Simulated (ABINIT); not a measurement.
# A GW run on GaP (P6_3mc) in ABINIT, with inputs changed

A base run on GaP (P6_3mc), then changed inputs.

Program: ABINIT 10.8.3. Level of theory: LDA and many-body steps on it, plane waves. Results are calculated unless marked as measured.

This is a report of a sequence of runs, with most program output left out.

## Step 1: The structure

Symmetry: P6_3mc, No. 186, hexagonal system. Conventional cell: a = 3.842 Å, b = 3.842 Å, c = 6.333 Å, α = 90.00°, β = 90.00°, γ = 120.00°. Nearest to Ga lie 4 P at 2.36 to 2.37 Å. Nearest to P lie 4 Ga at 2.36 to 2.37 Å. Farther neighbours are not listed.

The cell and positions are those that the Materials Project relaxed with its own functionals (PBE, PBE+U or r2SCAN), kept fixed. This is not the form that GaP usually takes at ambient conditions.

## Step 2: Screening, 3×3×2 mesh, 138 bands, screening to 152.4 eV

This step: ABINIT 10.8.3; RPA screening on LDA, plane waves, norm-conserving pseudopotentials.

The RPA dielectric matrix is built and inverted for each q.

run.abi

```
acell 3*1.0 Angstrom
rprim 
  3.841718884622 -0.000000000005 0.000000000000
  -1.920859442307 3.327026148284 0.000000000000
  0.000000000000 0.000000000000 6.332932730000
ntypat 2
znucl 31 15
natom 4
typat 1 1 2 2
xred 
  0.666666666667 0.333333333333 0.500054490000
  0.333333333333 0.666666666667 0.000054490000
  0.666666666667 0.333333333333 0.873945510000
  0.333333333333 0.666666666667 0.373945510000
pp_dirpath "pseudos"
pseudos "Ga.upf, P.upf"
ecut 45
ngkpt 3 3 2
nshiftk 1
shiftk 0 0 0
kptopt 1
chksymbreak 0
istwfk *1
occopt 1
irdwfk 1
optdriver 3
nband 138
ecuteps 5.6
inclvkb 2
awtr 1
symchi 1
indata_prefix "in"
outdata_prefix "out"
tmpdata_prefix "tmp"
```

The run is started by

```console
> OMP_NUM_THREADS=1 mpirun -n 8 abinit run.abi > log
```

Wall time 38 s (8 MPI ranks of Intel Xeon Platinum 8488C (Sapphire Rapids), shared host); peak memory 2.1 GiB; 4.9 min of CPU time.

Numbers from this step:

| Property | Result |
| --- | --- |
| ε∞ with local fields, on this mesh, along the program's q direction | 21.63 |
| the same without local fields | 23.62 |
| plasma frequency | 29.76 eV |
| plane waves in the screening matrix | 337 |

Local fields lower ε∞ by 8 %. On a Γ-centred mesh this coarse the value itself is usually too large, while a short band sum pulls it down.

## Step 3: Base

The self-energy is evaluated for the states that the input lists, and the levels follow from it, in one-shot runs by the linearised quasiparticle equation.

This step: G0W0 on LDA, plane waves, norm-conserving pseudopotentials.

run.abi: that of step 2 with these lines changed.

```diff
@@ -25,8 +25,15 @@
 irdwfk 1
-optdriver 3
+optdriver 4
 nband 138
+gwcalctyp 0
+ecutsigx 45
+symsigma 1
+nkptgw 1
+kptgw 
+  0.0000000000 0.0000000000 0.0000000000
+bdgw 
+  25 28
 ecuteps 5.6
-inclvkb 2
-awtr 1
-symchi 1
+irdscr 1
+ppmodel 1
 indata_prefix "in"
```

Run time: 8.2 s. Hardware: 8 MPI ranks; peak memory 1.5 GiB; 60 s of CPU time.

Numbers from this step:

- G0W0 gap on the points computed: 2.198 eV
- starting gap on the mesh: 1.189 eV
- k of the valence top: 0, 0, 0
- k of the conduction bottom: 0, 0, 0
- Z at the valence top: 0.782
- Z at the conduction bottom: 0.797
- least direct G0W0 gap on the computed points: 2.198 eV

The gap on the mesh goes from 1.19 eV to 2.20 eV, a correction of +1.01 eV.

## Step 4: Coulomb singularity

run.abi: that of step 3 with these lines changed.

```diff
@@ -38,2 +38,3 @@
 ppmodel 1
+gw_icutcoul 7
 indata_prefix "in"
```

Run time: 51 s. Hardware: 8 MPI ranks; peak memory 1.9 GiB; 1.8 min of CPU time.

This step gave:

```
G0W0 gap on the points computed              : 2.2 eV
starting gap on the mesh                     : 1.189 eV
k of the valence top                         : 0, 0, 0
k of the conduction bottom                   : 0, 0, 0
Z at the valence top                         : 0.778
Z at the conduction bottom                   : 0.794
least direct G0W0 gap on the computed points : 2.2 eV
```

Against G0W0 in ABINIT (3×3×2 mesh, 138 bands, screening to 152.4 eV, Godby-Needs plasmon pole), the gap moves by +0.002 eV.

## Step 5: The runs together

Times are wall times on 8 MPI ranks of Intel Xeon Platinum 8488C (Sapphire Rapids), shared host, good to a factor of about two. A run's time includes the screening step that it read.

```tsv
run	mesh	bands	screening cutoff (eV)	DFT gap (eV)	gap on the mesh (eV)	direct (eV)	ε∞ used	time
base	3×3×2	138	152.4	1.189	2.198	2.198	21.63	46 s
Coulomb singularity	3×3×2	138	152.4	1.189	2.200	2.200	21.63	89 s
```

## Step 6: Outcome

| Item | Value |
| --- | --- |
| base | 2.198 eV |
| Coulomb singularity | 2.200 eV |
| known limits | not at the basis limit; no spin-orbit coupling; coarse k mesh |

Coulomb singularity: +0.002 eV against base (keys changed: gw_icutcoul). Bands and cutoff are finite, so the gap is not at the basis limit. The miss can reach some tenths of an eV and take either sign; the mesh is an error of its own. In the G0W0 runs levels were corrected at 1 k point alone, so a gap called «on the mesh» is the least over those, and an edge elsewhere would be missed. The 3×3×2 mesh is coarse for this cell, which bears on the long-range parts of exchange and screening. The many-body steps are scalar-relativistic: spin-orbit coupling is not in them.

[Paths, hosts, dates, memory and timing lines, banners, echoed tables and standing remarks are left out of the program output.]

[Logs are printed without paths, hosts, clocks, repeated set-up lines and the standing remarks that a program may print on its own settings, such as how far it seeks lower states.]

[Runs of the session that timed out or met a known fault of the program may be left out.]

[Hosts, paths, dates, database ids (printed as entryN), source tags and the programs' standing remarks are cut or masked in the printed files.]

[G0W0 gaps are taken among the corrected bands and points alone; a level outside them can change the order at an edge.]

[Where the unnamed code stands beside ABINIT at settings called matched, ABINIT's density can come from a denser mesh and the files from another edition; pairs whose starting gaps differed by over 0.03 eV were left out, so agreement reads better than it is.]
